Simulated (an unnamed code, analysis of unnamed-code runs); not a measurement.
# Al3GaN4 (Pm), nudged elastic band: V_N hop (3.1 Å) (q = +3), part 2 of 5

Wanted: path and barrier of a jump of N in Al3GaN4 (Pm) at charge +3. The case: V_N hop (3.1 Å), in a cell of 96 host atoms with 1 N taken out.

unnamed code; plane-wave PAW DFT, PBEsol; nudged elastic band between two relaxed defect structures at fixed charge in a uniform background.

So far: The starting structure; Relaxation of the start point, charge +3.

## Step 3: Relaxation of the end point, charge +3

Level of this step: plane-wave PAW DFT, PBEsol; relaxation of all atoms of a defect supercell at fixed charge in a uniform background (unnamed code).

The end point is relaxed in the same cell and settings, so that the two energies compare. Atoms more than 3.2 Å from the middle of the hop start where the first relaxation left them, the nearer ones on or close to their ideal places, with small random displacements.

qp3.end/input.yaml

```yaml
crystal:
  lattice:
    - [10.08692303, 0.0, 0.00025291]
    - [0.0, 9.39015873, 0.0]
    - [-0.00644803, 0.0, 10.83602103]
  atoms:
    - { symbol: Al, position: [0.24962404, 0.16600135, 0.08335055] }
    - { symbol: Al, position: [-0.00117985, 0.16578976, 0.41603142] }
    - { symbol: Al, position: [0.00067805, 0.00015977, 0.16566415] }
    - { symbol: Ga, position: [0.24835245, 0.0001294, 0.3312222] }
    - { symbol: "N", position: [0.05517305, 0.00017607, 0.33294957] }
    - { symbol: "N", position: [0.06148322, 0.16638953, 0.08313304] }
    - { symbol: "N", position: [0.31193516, 0.16648628, 0.41949494] }
    - { symbol: "N", position: [0.31207076, 0.00012716, 0.16265364] }
    - { symbol: Al, position: [0.24681919, 0.16335317, 0.58061526] }
    - { symbol: Al, position: [-0.00012426, 0.1652459, 0.91841505] }
    - { symbol: Al, position: [-0.00137979, 0.00015526, 0.66611556] }
    - { symbol: Ga, position: [0.24861875, 0.00014998, 0.83296739] }
    - { symbol: "N", position: [0.05538718, 0.00018361, 0.83222118] }
    - { symbol: "N", position: [0.06045169, 0.16508005, 0.58249086] }
    - { symbol: "N", position: [0.31358176, 0.16672496, 0.91917362] }
    - { symbol: "N", position: [0.31308577, 0.00011853, 0.6625325] }
    - { symbol: Al, position: [0.24917791, 0.50011754, 0.08454227] }
    - { symbol: Al, position: [0.00369379, 0.5001941, 0.40885071] }
    - { symbol: Al, position: [-0.00017561, 0.33271048, 0.16360193] }
    - { symbol: Ga, position: [0.24970977, 0.33333333, 0.33310103] }
    - { symbol: "N", position: [0.05506058, 0.33186707, 0.33138832] }
    - { symbol: "N", position: [0.06090139, 0.50016159, 0.08347911] }
    - { symbol: "N", position: [0.561293, 0.5, 0.583587] }
    - { symbol: "N", position: [0.31243521, 0.33338809, 0.16304848] }
    - { symbol: Al, position: [0.25011431, 0.5, 0.58366544] }
    - { symbol: Al, position: [-0.00081417, 0.50017602, 0.91853899] }
    - { symbol: Al, position: [0.00443, 0.32595001, 0.66953488] }
    - { symbol: Ga, position: [0.24638725, 0.33382552, 0.838] }
    - { symbol: "N", position: [0.05513057, 0.33306201, 0.83482462] }
    - { symbol: "N", position: [0.04909929, 0.50016851, 0.58307602] }
    - { symbol: "N", position: [0.3122471, 0.5002058, 0.92049359] }
    - { symbol: "N", position: [0.31159519, 0.33333333, 0.66314769] }
    - { symbol: Al, position: [0.24962129, 0.83423661, 0.08333386] }
    - { symbol: Al, position: [-0.00118854, 0.8345765, 0.41601673] }
    - { symbol: Al, position: [-0.00019032, 0.66761643, 0.16359659] }
    - { symbol: Ga, position: [0.24970977, 0.66666667, 0.33310103] }
    - { symbol: "N", position: [0.05506406, 0.66851201, 0.33137759] }
    - { symbol: "N", position: [0.06147576, 0.83393169, 0.08312969] }
    - { symbol: "N", position: [0.31194845, 0.83387232, 0.41952373] }
    - { symbol: "N", position: [0.31243661, 0.66686884, 0.16302568] }
    - { symbol: Al, position: [0.24678536, 0.8368343, 0.58064591] }
    - { symbol: Al, position: [-0.00012737, 0.83513258, 0.9184159] }
    - { symbol: Al, position: [0.00440767, 0.6743433, 0.6695223] }
    - { symbol: Ga, position: [0.24635306, 0.66644178, 0.83799812] }
    - { symbol: "N", position: [0.05508923, 0.66729213, 0.83482559] }
    - { symbol: "N", position: [0.06040691, 0.83522126, 0.58248993] }
    - { symbol: "N", position: [0.3135519, 0.83369281, 0.91914497] }
    - { symbol: "N", position: [0.31159519, 0.66666667, 0.66314769] }
    - { symbol: Al, position: [0.75163752, 0.16581639, 0.08370085] }
    - { symbol: Al, position: [0.4984085, 0.16599567, 0.41536959] }
    - { symbol: Al, position: [0.50033429, 0.0001698, 0.16697352] }
    - { symbol: Ga, position: [0.74969782, 0.00012875, 0.33209824] }
    - { symbol: "N", position: [0.55558207, 0.0001626, 0.33392659] }
    - { symbol: "N", position: [0.56261337, 0.16496332, 0.08373083] }
    - { symbol: "N", position: [0.81107196, 0.16734054, 0.41968804] }
    - { symbol: "N", position: [0.81210709, 0.00012353, 0.16342894] }
    - { symbol: Al, position: [0.75132791, 0.16661702, 0.58253326] }
    - { symbol: Al, position: [0.50076776, 0.16322622, 0.92098241] }
    - { symbol: Al, position: [0.50120872, 0.00015202, 0.6648897] }
    - { symbol: Ga, position: [0.75054207, 0.00014921, 0.83288153] }
    - { symbol: "N", position: [0.5555292, 0.0002086, 0.83130209] }
    - { symbol: "N", position: [0.56109846, 0.16793697, 0.5821162] }
    - { symbol: "N", position: [0.81206095, 0.1665116, 0.9196053] }
    - { symbol: "N", position: [0.80975685, 0.00015773, 0.6623278] }
    - { symbol: Al, position: [0.75030547, 0.50011728, 0.08365145] }
    - { symbol: Al, position: [0.50045971, 0.5, 0.41740264] }
    - { symbol: Al, position: [0.50074962, 0.33058396, 0.16075833] }
    - { symbol: Ga, position: [0.7509889, 0.33217928, 0.33122022] }
    - { symbol: "N", position: [0.55558724, 0.33333333, 0.33316332] }
    - { symbol: "N", position: [0.56081473, 0.50015754, 0.08346504] }
    - { symbol: "N", position: [0.81314951, 0.50018516, 0.41606472] }
    - { symbol: "N", position: [0.81102377, 0.33341217, 0.16242785] }
    - { symbol: Al, position: [0.81258818, 0.50010661, 0.58346201] }
    - { symbol: Al, position: [0.49880309, 0.50018072, 0.91869131] }
    - { symbol: Al, position: [0.50054365, 0.33333333, 0.66584605] }
    - { symbol: Ga, position: [0.7511745, 0.33312899, 0.83461955] }
    - { symbol: "N", position: [0.55601897, 0.33364752, 0.83437499] }
    - { symbol: "N", position: [0.81126745, 0.50018116, 0.91949361] }
    - { symbol: "N", position: [0.81284175, 0.33062724, 0.66489896] }
    - { symbol: Al, position: [0.75163139, 0.83441842, 0.08369065] }
    - { symbol: Al, position: [0.49843601, 0.8343636, 0.41538938] }
    - { symbol: Al, position: [0.50075238, 0.66975184, 0.16075353] }
    - { symbol: Ga, position: [0.7509725, 0.66809667, 0.33122465] }
    - { symbol: "N", position: [0.55558724, 0.66666667, 0.33316332] }
    - { symbol: "N", position: [0.56260592, 0.83535455, 0.08371352] }
    - { symbol: "N", position: [0.811098, 0.83303964, 0.41967808] }
    - { symbol: "N", position: [0.81101501, 0.66684779, 0.16241846] }
    - { symbol: Al, position: [0.75137169, 0.83362157, 0.58252666] }
    - { symbol: Al, position: [0.50073775, 0.83719375, 0.92095486] }
    - { symbol: Al, position: [0.50054365, 0.66666667, 0.66584605] }
    - { symbol: Ga, position: [0.75118166, 0.66714292, 0.83462902] }
    - { symbol: "N", position: [0.55603066, 0.66671387, 0.83435664] }
    - { symbol: "N", position: [0.56116501, 0.83232712, 0.58215678] }
    - { symbol: "N", position: [0.81204053, 0.83387641, 0.91959246] }
    - { symbol: "N", position: [0.8128095, 0.66960301, 0.66488719] }
total_charge: 3
basis:
  ecutwfc: 420
  xc_grid: 2
hamiltonian:
  xc: pbesol
kpoints:
  mp_grid: { grid: [1, 1, 1], shift: [0.25, 0.25, 0.25] }
scf:
  occupations: { method: fixed }
  max_iter: 150
output:
  forces: true
relax:
  f_tol: 0.02
  max_steps: 70
  random_displacement: { amplitude: 0.01, seed: 4648 }
```

Command:

```sh
$ dft run input.yaml --threads 32 --pin off --max-ram 84787MiB --backend cuda --events-out ev --progress --plain --runs-dir out --max-vram 78GiB
```

Numbers of over 12 decimals in the logs are rounded to 6 here.

The program printed:

```text
[...]
Crystal: 95 atoms, lattice volume = 1026.364 Å³
Basis set: ecut = 420 eV, 20007 PW (Γ), exchange–correlation on 144×128×150 points (8 copies of the dense FFT grid, shifted against one another)
Bands: 343, of which v1, the nominal top of the filled ones, is band 248 counted from 1 (247 counted from 0)
Symmetry: 1 space group operations
k-points: 1
[...]
SCF iter   1: F=—  HF=-81730.989412 eV  |F-HF|=—  |Δ(HF+E_count)|=         —  Δρ=2.33e-2  dr2=1.20e1  ethr=1.77e-3  ⟨swp⟩=5.0  Hψ=1066  notcnv=0  defer=93
[...]
SCF iter   2: F=—  HF=-81730.065898 eV  |F-HF|=—  |Δ(HF+E_count)|=   9.24e-1  Δρ=2.03e-2  dr2=6.51e0  ethr=1.77e-3  ⟨swp⟩=2.0  Hψ=594  notcnv=0  defer=93
[...]
SCF iter   7: F=—  HF=-81728.786612 eV  |F-HF|=—  |Δ(HF+E_count)|=   1.07e-2  Δρ=1.22e-3  dr2=2.62e-2  ethr=4.96e-5  ⟨swp⟩=2.0  Hψ=254  notcnv=0  defer=73
[...]
- { symbol: Ga, position: [0.748485, 0.000116, 0.331833] }
    - { symbol: N, position: [0.554497, 0.000179, 0.333191] }
    - { symbol: N, position: [0.561287, 0.166769, 0.083298] }
[...]
- { symbol: Al, position: [0.749235, 0.165856, 0.584379] }
    - { symbol: Al, position: [0.502718, 0.166197, 0.916517] }
[...]
- { symbol: Ga, position: [0.750248, 0.000133, 0.832462] }
[...]
- { symbol: Ga, position: [0.754708, 0.326031, 0.328529] }
[...]
- { symbol: Ga, position: [0.749272, 0.332715, 0.834534] }
[...]
- { symbol: Al, position: [0.502780, 0.666910, 0.164134] }
    - { symbol: Ga, position: [0.754718, 0.674243, 0.328525] }
[...]
- { symbol: Al, position: [0.749218, 0.834384, 0.584397] }
    - { symbol: Al, position: [0.502715, 0.834179, 0.916502] }
    - { symbol: Al, position: [0.502313, 0.667794, 0.666203] }
    - { symbol: Ga, position: [0.749278, 0.667561, 0.834528] }
    - { symbol: N, position: [0.555631, 0.666795, 0.832759] }
    - { symbol: N, position: [0.560651, 0.833166, 0.583103] }
    - { symbol: N, position: [0.813291, 0.833915, 0.919609] }
    - { symbol: N, position: [0.811550, 0.668397, 0.664152] }
[key lines of the parts left out:]
SCF converged after 6 iterations
```

Elapsed: 4.9 s, on 1 × NVIDIA GB200 with 32 threads of Arm Neoverse V2, shared host; peak memory 1.4 GiB.

The steps of the relaxation:

```csv
step,energy less that of the first step (eV),largest force component (eV/Å)
1,0.0000,2.4360
2,-1.3113,1.8874
3,-2.6103,1.4429
4,-3.3609,0.8433
5,-3.5751,0.2052
6,-3.5871,0.1606
7,-3.5921,0.0500
8,-3.5931,0.0142
```

The atoms that moved most (Å, from the sites as typed, ahead of the random displacement):

```
atom      dx      dy      dz  length
Al66   0.610   0.002  -0.007   0.610
Al73  -0.586   0.000   0.081   0.591
Al25  -0.144   0.001   0.371   0.398
Ga36  -0.128   0.277  -0.178   0.353
Ga20  -0.128  -0.274  -0.177   0.351
Al18  -0.090   0.000   0.096   0.132
 N71  -0.113   0.000   0.041   0.120
 N30   0.088   0.000  -0.003   0.089
```

Neighbours of N23 at the end:

| atom | distance (Å) |
| --- | --- |
| Al66 | 1.829 |
| Al75 | 1.902 |
| Al90 | 1.902 |
| Al73 | 1.931 |
| N71 | 3.004 |
| N95 | 3.082 |
| N79 | 3.083 |
| N48 | 3.090 |
| N32 | 3.091 |
| N77 | 3.104 |
| N92 | 3.104 |
| N62 | 3.127 |
| N93 | 3.127 |

This step gave:

```
free energy                                                                                       : -81732.3763 eV
r.m.s. move of the farther half of the atoms                                                      : 0.02343 Å
largest move from the ideal geometry of this structure, a common shift of the far atoms taken out : 0.6093 Å
```

The relaxation gained 3.593 eV and ended with a largest force component of 0.014 eV/Å. The end lies 0.816 eV below the start.

[end of part 2 of 5]

[Logs are printed without paths, hosts, clocks, repeated set-up lines and the standing remarks that a program may print on its own settings, such as how far it seeks lower states.]

[Hosts, paths, dates, database ids (printed as entryN), source tags and the programs' standing remarks are cut or masked in the printed files.]
